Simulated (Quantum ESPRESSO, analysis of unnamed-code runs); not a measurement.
**Ca_C (site 2) in CaC2 (C2/m): configuration coordinates (+1/0) (Quantum ESPRESSO)**

How strongly does a change of charge (+1/0) at Ca_C (site 2) couple to the lattice of CaC2 (C2/m)? Model: a cell of 48 host atoms with 1 C taken out and 1 Ca put in.

Main program and level: Quantum ESPRESSO 7.5; Quantum ESPRESSO plane-wave DFT, PBEsol, GBRV 1.5 PBEsol potentials; two charge states of a defect supercell and the line between their minima.

## Step 1: Set-up

The cell holds 48 atoms: 17 Ca and 31 C. Cell: a = 12.176 Å, b = 9.384 Å, c = 12.176 Å, α = 99.2°, β = 143.9°, γ = 95.2°. It derives from CaC2. Nearest the centre at fractional (0.470, 0.745, 0.275): Ca44 at 0.03 Å, C38 at 1.27 Å, Ca4 at 2.53 Å, Ca6 at 2.66 Å, Ca2 at 2.69 Å, Ca12 at 2.87 Å, Ca16 at 2.89 Å, C35 at 3.29 Å. The cell carries charge +1.

The host's cell was relaxed beforehand at this level; the supercell's shortest repeat is 7.6 Å, and it is sampled at the zone centre.

## Step 2: Relaxation at charge +1

Each charge is relaxed from slightly displaced atoms, without symmetry and at a held total moment; a net charge is offset by a uniform background.

pw.in

```
&CONTROL
  calculation = 'relax'
  prefix = 'pwscf'
  outdir = './tmp'
  pseudo_dir = './pseudo'
  tprnfor = .true.
  disk_io = 'low'
  nstep = 90
  forc_conv_thr = 0.00047
  etot_conv_thr = 0.0001
/
&SYSTEM
  ibrav = 0
  nat = 48
  ntyp = 2
  ecutwfc = 45
  ecutrho = 360
  nbnd = 155
  occupations = 'smearing'
  smearing = 'fd'
  degauss = 0.00073499
  nspin = 2
  starting_magnetization(1) = 0.05
  starting_magnetization(2) = 0.125
  tot_magnetization = 1
  tot_charge = 1
  nosym = .true.
/
&ELECTRONS
  conv_thr = 5d-08
  electron_maxstep = 100
  mixing_beta = 0.3
/
&IONS
  ion_dynamics = 'bfgs'
/
ATOMIC_SPECIES
Ca    40.0780 ca_pbesol_v1.uspp.F.UPF
C     12.0110 c_pbesol_v1.2.uspp.F.UPF
CELL_PARAMETERS angstrom
  -9.2026288085    3.7751227228    7.0216218293
   4.9366657167   -3.7751227228    7.0309342259
   9.2026288085    3.7751227228   -7.0216218293
ATOMIC_POSITIONS angstrom
Ca     2.6276523377    1.8863968804   -1.7582675596
Ca     9.6971640413    1.8693131712   -1.7059997745
Ca     6.1711349199    3.7469589154   -1.7378717963
Ca     4.0471505134   -0.0151275844    5.3168643794
Ca     2.6354355380    5.6716980838   -1.7210242878
Ca     0.5050397336    1.8737626874    5.3086937882
Ca    -3.0296004434    3.7445000255    5.2757810056
Ca     4.0438210955    3.7674330786    5.3296287358
Ca     0.9049640926    0.0047896841    1.7075804534
Ca     7.9730983713   -0.0105657497    1.7192379754
Ca     4.4192764881    1.8809097328    1.7062778826
Ca     2.2848528176   -1.8781053611    8.7505939539
Ca     0.8855798959    3.7589238134    1.7173144767
Ca    -1.2199266449    0.0049238640    8.7865129398
Ca    -4.7941354659    1.8871983172    8.7740473878
Ca     2.2924620699    1.8921174468    8.7558847258
C      5.0159525773    1.9013897492   -3.0413927523
C      2.9068469780   -1.9100578235    3.9736500786
C     -0.6165621677   -0.0347636020    3.9626907024
C      6.4320796183   -0.0021508327    3.9697455349
C     -4.1756180183    1.8854489513    3.9869561024
C      2.9219177689    1.8765424086    3.9754384767
C     -0.6524196001    3.7982766493    3.9901442626
C     -2.7323112858    0.0180547699   10.9854990499
C      7.6939114149    3.7851104559   -3.9717655975
C      5.6058503995    0.0077087965    3.0669396361
C      2.0262819691    1.9053804179    3.0646613820
C      9.0973143116    1.8901166545    3.0761551256
C     -1.4756605583    3.7882226751    3.0413088260
C      5.5837624802    3.7623323528    3.0623252445
C      2.0448956511    5.6863343043    3.0645464370
C     -0.0837170592    1.8807642459   10.0846519956
C      3.0474527890    0.0026638869    0.4403405758
C     10.1176089340    0.0054127852    0.4290220613
C     -0.4912168957    1.8880764128    0.3903361809
C      6.5946710394    1.8871290978    0.3966352935
C      3.0811030776    3.7766341292    0.4251967807
C      0.9243968204   -0.0011445658    7.4533070238
C     -0.4975182267    5.6718099791    0.4111718689
C     -2.5850419751    1.8802757363    7.4564039239
C      7.5360351012    1.8999780616   -0.4135073989
C      5.3971226784   -1.8584312337    6.6351277278
C      3.9615970301    3.7973565510   -0.4031226975
Ca     1.8500232518   -0.0170571987    6.6078782507
C     -1.6482605146    1.8996316492    6.6296865366
C      5.3972041541    1.8837634604    6.6095236552
C     -5.1696747087    3.8002048793    6.6175515625
C      1.8809913476    3.7642673864    6.6390631518
K_POINTS gamma
```

The run is started by

```sh
$ OMP_NUM_THREADS=1 mpirun -n 4 pw.x -in pw.in > pw.out
```

The log of the run:

```text
[shortened: banners, details of potentials and solvers, and blank lines are left out]
     gamma-point specific algorithms are used
     one sub-group per band group will be used
     scalapack distributed-memory algorithm (size of sub-group:  2*  2 procs)
     bravais-lattice index     =            0
     lattice parameter (alat)  =      23.0084  a.u.
     unit-cell volume          =    5062.8792 (a.u.)^3
     number of atoms/cell      =           48
     number of atomic types    =            2
     number of electrons       =       293.00 (up: 147.00, down: 146.00)
     number of Kohn-Sham states=          155
     kinetic-energy cutoff     =      45.0000  Ry
     charge density cutoff     =     360.0000  Ry
     scf convergence threshold =      5.0E-08
     mixing beta               =       0.3000
     number of iterations used =            8  plain     mixing
     energy convergence thresh.=      1.0E-04
     force convergence thresh. =      4.7E-04
     Exchange-correlation= SLA  PW   PSX  PSC
                           (   1   4  10   8   0   0   0)
     nstep                     =           90
     crystal axes: (cart. coord. in units of alat)
               a(1) = (  -0.755831   0.310059   0.576700 )
               a(2) = (   0.405459  -0.310059   0.577465 )
               a(3) = (   0.755831   0.310059  -0.576700 )
     PseudoPot. # 1 for Ca read from file:
     ca_pbesol_v1.uspp.F.UPF
     Pseudo is Ultrasoft + core correction, Zval = 10.0
[...]
PseudoPot. # 2 for C  read from file:
     c_pbesol_v1.2.uspp.F.UPF
     Pseudo is Ultrasoft + core correction, Zval =  4.0
     atomic species   valence    mass     pseudopotential
     Ca               10.00    40.07800     Ca( 1.00)
     C                 4.00    12.01100     C ( 1.00)
     Starting magnetic structure
     atomic species   magnetization
     Ca              0.050
     C               0.125
     No symmetry found
     site n.     atom                  positions (alat units)
         1        Ca     tau(   1) = (   0.2158145   0.1549337  -0.1444101  )
         2        Ca     tau(   2) = (   0.7964481   0.1535306  -0.1401173  )
         3        Ca     tau(   3) = (   0.5068481   0.3077455  -0.1427350  )
         4        Ca     tau(   4) = (   0.3324008  -0.0012425   0.4366851  )
[...]
number of k points=     1  Fermi-Dirac smearing, width (Ry)=  0.0007
                       cart. coord. in units 2pi/alat
        k(    1) = (   0.0000000   0.0000000   0.0000000), wk =   1.0000000
     Dense  grid:   292023 G-vectors     FFT dimensions: ( 144, 108, 144)
     Smooth grid:   103267 G-vectors     FFT dimensions: ( 100,  75, 100)
     Generating pointlists ...
     new r_m :   0.0425 (alat units)  0.9773 (a.u.) for type    1
     new r_m :   0.0410 (alat units)  0.9425 (a.u.) for type    2
     starting charge     293.9107, renormalised to     293.0000
     Self-consistent Calculation
     iteration #  1     ecut=    45.00 Ry     beta= 0.30
     total energy              =   -1626.77897229 Ry
     estimated scf accuracy    <       8.75157121 Ry
     total magnetization       =     1.00 Bohr mag/cell
     absolute magnetization    =     2.48 Bohr mag/cell
     iteration #  2     ecut=    45.00 Ry     beta= 0.30
     total energy              =   -1626.71561480 Ry
     estimated scf accuracy    <       1.63192368 Ry
     total magnetization       =     1.00 Bohr mag/cell
[...]
[... 519 further cycles ...]
[...]
iteration #  5     ecut=    45.00 Ry     beta= 0.30
     total energy              =   -1628.03926223 Ry
     estimated scf accuracy    <          1.8E-09 Ry
     total magnetization       =     1.00 Bohr mag/cell
     absolute magnetization    =     1.11 Bohr mag/cell
     iteration #  6     ecut=    45.00 Ry     beta= 0.30
     Magnetic moment per site  (integrated on atomic sphere of radius R)
     atom   1 (R=0.042)  charge=  3.3409  magn= -0.0000
     atom   2 (R=0.042)  charge=  3.3401  magn= -0.0005
     atom   3 (R=0.042)  charge=  3.3411  magn= -0.0000
     atom   4 (R=0.042)  charge=  3.3501  magn=  0.0021
[...]
End of self-consistent calculation
 ------ SPIN UP ------------
          k = 0.0000 0.0000 0.0000 ( 12900 PWs)   bands (ev):
   -33.7932 -33.7560 -33.5267 -33.4535 -33.2795 -33.2698 -33.2310 -33.2220
   -33.1749 -33.1271 -32.9992 -32.9384 -32.9169 -32.8938 -32.8795 -32.8129
   -32.8014 -15.7030 -14.9445 -14.9299 -14.9050 -14.9010 -14.8198 -14.7080
   -14.6581 -14.6129 -14.6093 -14.5822 -14.5530 -14.5280 -14.4824 -14.4624
[...]
------ SPIN DOWN ----------
          k = 0.0000 0.0000 0.0000 ( 12900 PWs)   bands (ev):
   -33.7810 -33.7561 -33.5266 -33.4535 -33.2795 -33.2698 -33.2310 -33.2221
   -33.1271 -33.0934 -32.9993 -32.9188 -32.8949 -32.8896 -32.8802 -32.8139
   -32.8024 -15.6377 -14.9374 -14.9223 -14.9046 -14.9005 -14.8198 -14.7078
   -14.6578 -14.6124 -14.6092 -14.5822 -14.5522 -14.5235 -14.4821 -14.4602
[...]
the spin up/dw Fermi energies are     7.1935    6.9450 ev
!    total energy              =   -1628.03926223 Ry
     estimated scf accuracy    <          3.3E-10 Ry
     smearing contrib. (-TS)   =      -0.00000000 Ry
     internal energy E=F+TS    =   -1628.03926223 Ry
     The total energy is F=E-TS. E is the sum of the following terms:
     one-electron contribution =    -507.44660465 Ry
     hartree contribution      =     349.75235304 Ry
     xc contribution           =    -308.57569318 Ry
     ewald contribution        =   -1161.76931744 Ry
     total magnetization       =     1.00 Bohr mag/cell
     absolute magnetization    =     1.11 Bohr mag/cell
     convergence has been achieved in   6 iterations
     Forces acting on atoms (cartesian axes, Ry/au):
     atom    1 type  1   force =    -0.00016064   -0.00008514   -0.00020628
     atom    2 type  1   force =     0.00008489    0.00001165    0.00017390
     atom    3 type  1   force =    -0.00008097    0.00007875   -0.00021208
     atom    4 type  1   force =    -0.00005340   -0.00001995   -0.00030479
[...]
Total force =     0.002437     Total SCF correction =     0.000031
     Energy error            =      4.7E-06 Ry
     Gradient error          =      5.5E-04 Ry/Bohr
     number of scf cycles    =  54
     number of bfgs steps    =  53
     energy             old  =   -1628.0392575431 Ry
     energy             new  =   -1628.0392622286 Ry
     CASE: energy            _new < energy            _old
     WARNING: bfgs curvature condition failed, Theta= 0.931
     new trust radius        =       0.0009750766 bohr
     new conv_thr            =       0.0000000005 Ry
ATOMIC_POSITIONS (angstrom)
Ca               2.7304780568        1.8364394314       -1.7151183169
Ca               9.5140244044        1.9067078135       -1.6181769499
Ca               6.0717039002        3.7744876205       -1.7189699310
Ca               4.8382183585        0.0062457581        4.9635660724
[...]
Generating pointlists ...
     Self-consistent Calculation
     iteration #  1     ecut=    45.00 Ry     beta= 0.30
     total energy              =   -1628.03926597 Ry
     estimated scf accuracy    <       0.00000103 Ry
     total magnetization       =     1.00 Bohr mag/cell
     absolute magnetization    =     1.11 Bohr mag/cell
     iteration #  2     ecut=    45.00 Ry     beta= 0.30
     total energy              =   -1628.03926599 Ry
     estimated scf accuracy    <       0.00000031 Ry
     total magnetization       =     1.00 Bohr mag/cell
[...]
iteration #  6     ecut=    45.00 Ry     beta= 0.30
     total energy              =   -1628.03926602 Ry
     estimated scf accuracy    <          6.4E-10 Ry
     total magnetization       =     1.00 Bohr mag/cell
     absolute magnetization    =     1.11 Bohr mag/cell
     iteration #  7     ecut=    45.00 Ry     beta= 0.30
     Magnetic moment per site  (integrated on atomic sphere of radius R)
     atom   1 (R=0.042)  charge=  3.3409  magn= -0.0000
     atom   2 (R=0.042)  charge=  3.3401  magn= -0.0005
     atom   3 (R=0.042)  charge=  3.3411  magn= -0.0000
     atom   4 (R=0.042)  charge=  3.3501  magn=  0.0021
[...]
End of self-consistent calculation
 ------ SPIN UP ------------
          k = 0.0000 0.0000 0.0000 ( 12900 PWs)   bands (ev):
   -33.7933 -33.7563 -33.5269 -33.4533 -33.2796 -33.2699 -33.2315 -33.2226
   -33.1741 -33.1272 -32.9990 -32.9383 -32.9168 -32.8933 -32.8790 -32.8128
   -32.8011 -15.7027 -14.9446 -14.9300 -14.9052 -14.9012 -14.8201 -14.7082
   -14.6583 -14.6127 -14.6094 -14.5820 -14.5529 -14.5281 -14.4825 -14.4624
[...]
------ SPIN DOWN ----------
          k = 0.0000 0.0000 0.0000 ( 12900 PWs)   bands (ev):
   -33.7811 -33.7563 -33.5268 -33.4532 -33.2796 -33.2699 -33.2316 -33.2227
   -33.1272 -33.0925 -32.9991 -32.9187 -32.8945 -32.8894 -32.8796 -32.8137
   -32.8021 -15.6374 -14.9375 -14.9224 -14.9048 -14.9007 -14.8201 -14.7079
   -14.6580 -14.6122 -14.6093 -14.5820 -14.5520 -14.5236 -14.4822 -14.4604
[...]
the spin up/dw Fermi energies are     7.1935    6.9450 ev
!    total energy              =   -1628.03926602 Ry
     estimated scf accuracy    <          1.1E-10 Ry
     smearing contrib. (-TS)   =      -0.00000000 Ry
     internal energy E=F+TS    =   -1628.03926602 Ry
     The total energy is F=E-TS. E is the sum of the following terms:
     one-electron contribution =    -507.44241205 Ry
     hartree contribution      =     349.75059189 Ry
     xc contribution           =    -308.57572929 Ry
     ewald contribution        =   -1161.77171657 Ry
     total magnetization       =     1.00 Bohr mag/cell
     absolute magnetization    =     1.11 Bohr mag/cell
     convergence has been achieved in   7 iterations
     Forces acting on atoms (cartesian axes, Ry/au):
     atom    1 type  1   force =    -0.00016010   -0.00007067   -0.00020114
     atom    2 type  1   force =     0.00006453    0.00001306    0.00018669
     atom    3 type  1   force =    -0.00005577    0.00007190   -0.00016571
     atom    4 type  1   force =    -0.00004301   -0.00001778   -0.00024994
[...]
Total force =     0.002122     Total SCF correction =     0.000019
     Energy error            =      3.8E-06 Ry
     Gradient error          =      4.6E-04 Ry/Bohr
     bfgs converged in  55 scf cycles and  54 bfgs steps
     (criteria: energy <  1.0E-04 Ry, force <  4.7E-04 Ry/Bohr)
     End of BFGS Geometry Optimization
     Final energy             =   -1628.0392660192 Ry
Begin final coordinates
ATOMIC_POSITIONS (angstrom)
Ca               2.7304780568        1.8364394314       -1.7151183169
Ca               9.5140244044        1.9067078135       -1.6181769499
Ca               6.0717039002        3.7744876205       -1.7189699310
Ca               4.8382183585        0.0062457581        4.9635660724
[...]
End final coordinates
   JOB DONE.
```

It took 35 min on 4 MPI ranks of INTEL XEON PLATINUM 8581C at 2.30GHz (Emerald Rapids), shared host; peak memory 1.9 GiB.

The steps of the relaxation (22 of 55):

| step | energy less that of the first step (eV) |
| --- | --- |
| 0 | 0.0000 |
| 3 | -10.4661 |
| 5 | -11.0365 |
| 8 | -11.8910 |
| 10 | -12.1246 |
| 13 | -12.2402 |
| 15 | -12.2973 |
| 18 | -12.3571 |
| 21 | -12.3992 |
| 23 | -12.4114 |
| 26 | -12.4234 |
| 28 | -12.4317 |
| 31 | -12.4385 |
| 33 | -12.4427 |
| 36 | -12.4445 |
| 39 | -12.4460 |
| 41 | -12.4470 |
| 44 | -12.4482 |
| 46 | -12.4487 |
| 49 | -12.4492 |
| 51 | -12.4495 |
| 54 | -12.4497 |

The atoms that moved most (Å):

| atom | dx | dy | dz | length |
| --- | --- | --- | --- | --- |
| Ca44 | 0.925 | 0.004 | -0.156 | 0.938 |
| Ca4 | 0.791 | 0.021 | -0.353 | 0.867 |
| C18 | 0.004 | 0.364 | 0.241 | 0.437 |
| C22 | -0.016 | -0.332 | 0.243 | 0.412 |
| C20 | 0.324 | 0.003 | -0.248 | 0.408 |
| C26 | 0.261 | -0.007 | -0.242 | 0.356 |
| C27 | 0.092 | -0.038 | 0.222 | 0.243 |
| Ca10 | 0.058 | 0.010 | -0.225 | 0.233 |

Levels next to the filling edge at the end (bands from 1, the run's own zero):

| spin | band | energy (eV) | filled by count |
| --- | --- | --- | --- |
| up | 143 | 4.691 | yes |
| up | 144 | 4.833 | yes |
| up | 145 | 5.886 | yes |
| up | 146 | 6.218 | yes |
| up | 147 | 6.343 | yes |
| up | 148 | 7.550 | no |
| up | 149 | 7.797 | no |
| up | 150 | 7.870 | no |
| up | 151 | 8.002 | no |
| up | 152 | 8.172 | no |
| down | 142 | 4.667 | yes |
| down | 143 | 4.697 | yes |
| down | 144 | 4.840 | yes |
| down | 145 | 6.528 | yes |
| down | 146 | 6.647 | yes |
| down | 147 | 7.248 | no |
| down | 148 | 7.557 | no |
| down | 149 | 7.799 | no |
| down | 150 | 7.948 | no |
| down | 151 | 8.011 | no |

From the first step to the last the energy fell by 12.450 eV, and the largest move was 0.94 Å (Ca44).

(Continued in part 2 of 2.)

[Logs are printed without paths, hosts, clocks, repeated set-up lines and the standing remarks that a program may print on its own settings, such as how far it seeks lower states.]

[Hosts, paths, dates, database ids (printed as entryN), source tags and the programs' standing remarks are cut or masked in the printed files.]
